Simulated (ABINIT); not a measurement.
# RbBr (Pm-3m): G0W0 with ABINIT, start to end, part 3 of 3

Aim: the G0W0 gap of RbBr (Pm-3m) on LDA, step by step.

ABINIT 10.8.3; LDA and many-body steps on it, plane waves. Known limits of the many-body steps: not at the basis limit; no spin-orbit coupling; coarse k mesh.

So far. Step 4 (Empty states on the mesh, 4×4×4 mesh, 62 bands): On this mesh the gap is 3.673 eV. Step 5 (Screening, 4×4×4 mesh, 54 bands, screening to 106.1 eV): Local fields lower ε∞ by 16 %. On a Γ-centred mesh this coarse the value itself is usually too large, while a short band sum pulls it down.

## Step 6: Self-energy, 4×4×4 mesh, 54 bands, screening to 106.1 eV

The self-energy is evaluated for the states that the input lists, and the levels follow from it, in one-shot runs by the linearised quasiparticle equation.

This step: G0W0 on LDA, plane waves, norm-conserving pseudopotentials.

The input, run.abi:

```
acell 3*1.0 Angstrom
rprim 
  4.126077300000 0.000000000000 0.000000000000
  0.000000000000 4.126077300000 0.000000000000
  0.000000000000 0.000000000000 4.126077300000
ntypat 2
znucl 37 35
natom 2
typat 1 2
xred 
  0.000000000000 0.000000000000 0.000000000000
  0.500000000000 0.500000000000 0.500000000000
pp_dirpath "pseudos"
pseudos "Rb.upf, Br.upf"
ecut 18
ngkpt 4 4 4
nshiftk 1
shiftk 0 0 0
kptopt 1
chksymbreak 0
istwfk *1
occopt 1
irdwfk 1
optdriver 4
nband 54
gwcalctyp 0
ecutsigx 18
symsigma 1
nkptgw 2
kptgw 
  0.5000000000 0.5000000000 0.0000000000
  0.0000000000 0.0000000000 0.0000000000
bdgw 
  6 10
  6 11
ecuteps 3.9
irdscr 1
ppmodel 1
indata_prefix "in"
outdata_prefix "out"
tmpdata_prefix "tmp"
```

Command:

```sh
OMP_NUM_THREADS=1 mpirun -n 4 abinit run.abi > log
```

Numbers of over 12 decimals in the logs are rounded to 6 here.

The log of the run:

```text
.Version 10.8.3 of ABINIT. v10.8.2 released Aug 2026.

 Symmetries : space group Pm -3 m (#221); Bravais cP (primitive cubic)
[... echo of the input left out ...]
== DATASET  1 ==================================================================
-   mpi_nproc: 4, omp_nthreads: 1 (-1 if OMP is not activated)

--- !DatasetInfo
iteration_state: {dtset: 1, }
dimensions: {natom: 2, nkpt: 10, mband: 54, nsppol: 1, nspinor: 1, nspden: 1, mpw: 1750, }
cutoff_energies: {ecut:  18.0, pawecutdg:  -1.0, }
electrons: {nelect:   1.60000000E+01, charge:   0.00000000E+00, occopt:   1.00000000E+00, tsmear:   1.00000000E-02, }

 SIGMA: Calculation of the GW corrections

 Based on a program developped by R.W. Godby, V. Olevano, G. Onida, and L. Reining.
 Incorporated in ABINIT by V. Olevano, G.-M. Rignanese, and M. Torrent.
.Using double precision arithmetic ; gwpc =  8

[... cell and pseudopotentials left out ...]
--------------------------------------------------------------------------------

 ==== K-mesh for the wavefunctions ====
 Number of points in the irreducible wedge :    10
[... list of points left out ...]
 Together with 48 symmetry operations and time-reversal symmetry
 yields    64 points in the full Brillouin Zone.

 ==== Q-mesh for screening function ====
 Number of points in the irreducible wedge :    10
[... list of points left out ...]
 Together with 48 symmetry operations and time-reversal symmetry
 yields    64 points in the full Brillouin Zone.

 vcoul_init : cutoff-mode = AUXILIARY_FUNCTION
 q-points for optical limit:   1
     1)      0.000010    0.000020    0.000030
 setmesh: FFT mesh size selected  =    30x   30x   30
          total number of points  =        27000

 Number of electrons calculated from density =   16.0000; Expected =   16.0000
 average of density, n =  0.033753
 r_s =    1.9196
 omega_plasma =   17.7219 [eV]

 === KS Band Gaps ===
  >>>> For spin  1
   Minimum direct gap =   3.8318 [eV], located at k-point      :   0.0000  0.0000  0.0000
   Fundamental gap    =   3.6730 [eV], Top of valence bands at :   0.5000  0.5000  0.0000
                                       Bottom of conduction at :   0.0000  0.0000  0.0000
 SIGMA fundamental parameters:
 PLASMON POLE MODEL  1
 number of plane-waves for SigmaX                 1743
 number of plane-waves for SigmaC and W            179
 number of plane-waves for wavefunctions          1743
 number of bands                                    54
 number of independent spin polarizations            1
 number of spinorial components                      1
 number of k-points in IBZ                          10
 number of q-points in IBZ                          10
 number of symmetry operations                      48
 number of k-points in BZ                           64
 number of q-points in BZ                           64
 number of frequencies for dSigma/dE                 9
 frequency step for dSigma/dE [eV]                0.25
 number of omega for Sigma on real axis              0
 max omega for Sigma on real axis  [eV]           0.00
 zcut for avoiding poles [eV]                     0.10

 EPSILON^-1 parameters (SCR file):
 dimension of the eps^-1 matrix on file            179
 dimension of the eps^-1 matrix used               179
 number of plane-waves for wavefunctions          1743
 number of bands                                    54
 number of q-points in IBZ                          10
 number of frequencies                               2
 number of real frequencies                          1
 number of imag frequencies                          1

 matrix elements of self-energy operator (all in [eV])

 Perturbative Calculation

--- !SelfEnergy_ee
iteration_state: {dtset: 1, }
kpoint     : [   0.500,    0.500,    0.000, ]
spin       : 1
KS_gap     :    4.993
QP_gap     :    7.556
Delta_QP_KS:    2.562
data: !SigmaeeData |
     Band     E0 <VxcDFT>   SigX SigC(E0)      Z dSigC/dE  Sig(E)    E-E0       E
        6  -1.140 -12.018 -16.113   2.387   0.804  -0.244 -13.391  -1.373  -2.513
        7  -1.140 -12.018 -16.113   2.387   0.804  -0.244 -13.391  -1.373  -2.513
        8  -0.062 -12.756 -16.559   2.275   0.808  -0.238 -13.990  -1.234  -1.296
        9   4.931  -7.756  -3.282  -2.925   0.857  -0.167  -6.427   1.328   6.260
       10   5.895  -8.394  -3.752  -2.906   0.855  -0.170  -6.909   1.484   7.379

--- !SelfEnergy_ee
iteration_state: {dtset: 1, }
kpoint     : [   0.000,    0.000,    0.000, ]
spin       : 1
KS_gap     :    3.832
QP_gap     :    6.294
Delta_QP_KS:    2.462
data: !SigmaeeData |
     Band     E0 <VxcDFT>   SigX SigC(E0)      Z dSigC/dE  Sig(E)    E-E0       E
        6  -0.221 -12.661 -16.491   2.280   0.808  -0.238 -13.913  -1.251  -1.472
        7  -0.221 -12.661 -16.491   2.280   0.808  -0.238 -13.913  -1.251  -1.472
        8  -0.221 -12.661 -16.491   2.280   0.808  -0.238 -13.913  -1.251  -1.472
        9   3.611  -7.954  -3.630  -2.911   0.857  -0.167  -6.744   1.211   4.822
       10   5.256  -7.801  -3.306  -2.872   0.857  -0.167  -6.410   1.390   6.646
       11   5.256  -7.801  -3.306  -2.872   0.857  -0.167  -6.410   1.390   6.646

== END DATASET(S) ==============================================================
================================================================================

 -outvars: echo values of variables after computation  --------
           etotal      0.0000000000E+00
            nband          54
             nkpt          10
          spgroup         221
 [... the other variables as echoed above ...]

 Calculation completed.
```

The job ended after 6 s (4 MPI ranks of Arm Neoverse V1, shared host; peak memory 0.44 GiB).

This step gave:

* G0W0 gap on the points computed: 6.118 eV
* starting gap on the mesh: 3.673 eV
* k of the valence top: 0.5, 0.5, 0
* k of the conduction bottom: 0, 0, 0
* Z at the valence top: 0.808
* Z at the conduction bottom: 0.857
* least direct G0W0 gap on the computed points: 6.294 eV

The gap on the mesh goes from 3.67 eV to 6.12 eV, a correction of +2.44 eV.

Limits: finite bands, cutoff and mesh; no spin-orbit coupling; coarse k mesh. v1 is the top filled band, c1 the lowest empty one. The levels before and after the correction (eV, zero at the valence-band top of each column):

```
           conduction bottom  valence top
Kohn-Sham               3.67         0.00
     G0W0               6.12         0.00
```

```csv
,level,energy (eV)
Kohn-Sham,(0.5 0.5 0) v3-v2,-1.078
Kohn-Sham,(0.5 0.5 0) v1,0.000
Kohn-Sham,(0.5 0.5 0) c1,4.993
Kohn-Sham,(0.5 0.5 0) c2,5.957
Kohn-Sham,Γ v3-v1,-0.159
Kohn-Sham,Γ c1,3.673
Kohn-Sham,Γ c2-c3,5.318
G0W0,(0.5 0.5 0) v3-v2,-1.217
G0W0,(0.5 0.5 0) v1,0.000
G0W0,(0.5 0.5 0) c1,7.556
G0W0,(0.5 0.5 0) c2,8.675
G0W0,Γ v3-v1,-0.176
G0W0,Γ c1,6.118
G0W0,Γ c2-c3,7.942
```

## Step 7: Where the time went

Times are wall times on 4 MPI ranks of Arm Neoverse V1, shared host, good to a factor of about two.

```
                          step   time  share  memory (GiB)
                  ground state  5.4 s   12 %          0.24
bands along the symmetry lines  7.1 s   16 %          0.24
      empty states on the mesh   16 s   36 %          0.88
                     screening   11 s   24 %          0.47
                   self-energy    6 s   13 %          0.44
```

## Step 8: Summary of results

| Property | Result |
| --- | --- |
| LDA gap | 3.67 eV, indirect |
| G0W0 gap on the mesh | 6.12 eV |
| GW settings | 4×4×4 mesh, 54 bands, screening to 106.1 eV, Godby-Needs plasmon pole |
| known limits | not at the basis limit; no spin-orbit coupling; coarse k mesh |

What this shows: G0W0 moves the gap on the mesh from 3.67 eV to 6.12 eV (+2.44 eV), with Z of 0.81 and 0.86 at the edges. Local fields lower the RPA ε∞ on this mesh from 3.40 to 2.87; a Γ-centred mesh this coarse tends to raise both, most where the direct gap is narrow, while a short band sum lowers them. Only 2 of the mesh's irreducible points were corrected, so a valley elsewhere could overtake. The dearest step here is «empty states on the mesh». Bands and cutoff are finite, so the gap is not at the basis limit. The miss can reach some tenths of an eV and take either sign; the mesh is an error of its own. In the G0W0 run levels were corrected at 2 k points alone, so a gap called «on the mesh» is the least over those, and an edge elsewhere would be missed. The 4×4×4 mesh is coarse for this cell, which bears on the long-range parts of exchange and screening. The many-body steps are scalar-relativistic: spin-orbit coupling is not in them.

[Paths, hosts, dates, memory and timing lines, banners, echoed tables and standing remarks are left out of the program output.]

[Logs are printed without paths, hosts, clocks, repeated set-up lines and the standing remarks that a program may print on its own settings, such as how far it seeks lower states.]

[Runs of the session that timed out or met a known fault of the program may be left out.]

[Hosts, paths, dates, database ids (printed as entryN), source tags and the programs' standing remarks are cut or masked in the printed files.]

[G0W0 gaps are taken among the corrected bands and points alone; a level outside them can change the order at an edge.]

[Where the unnamed code stands beside ABINIT at settings called matched, ABINIT's density can come from a denser mesh and the files from another edition; pairs whose starting gaps differed by over 0.03 eV were left out, so agreement reads better than it is.]
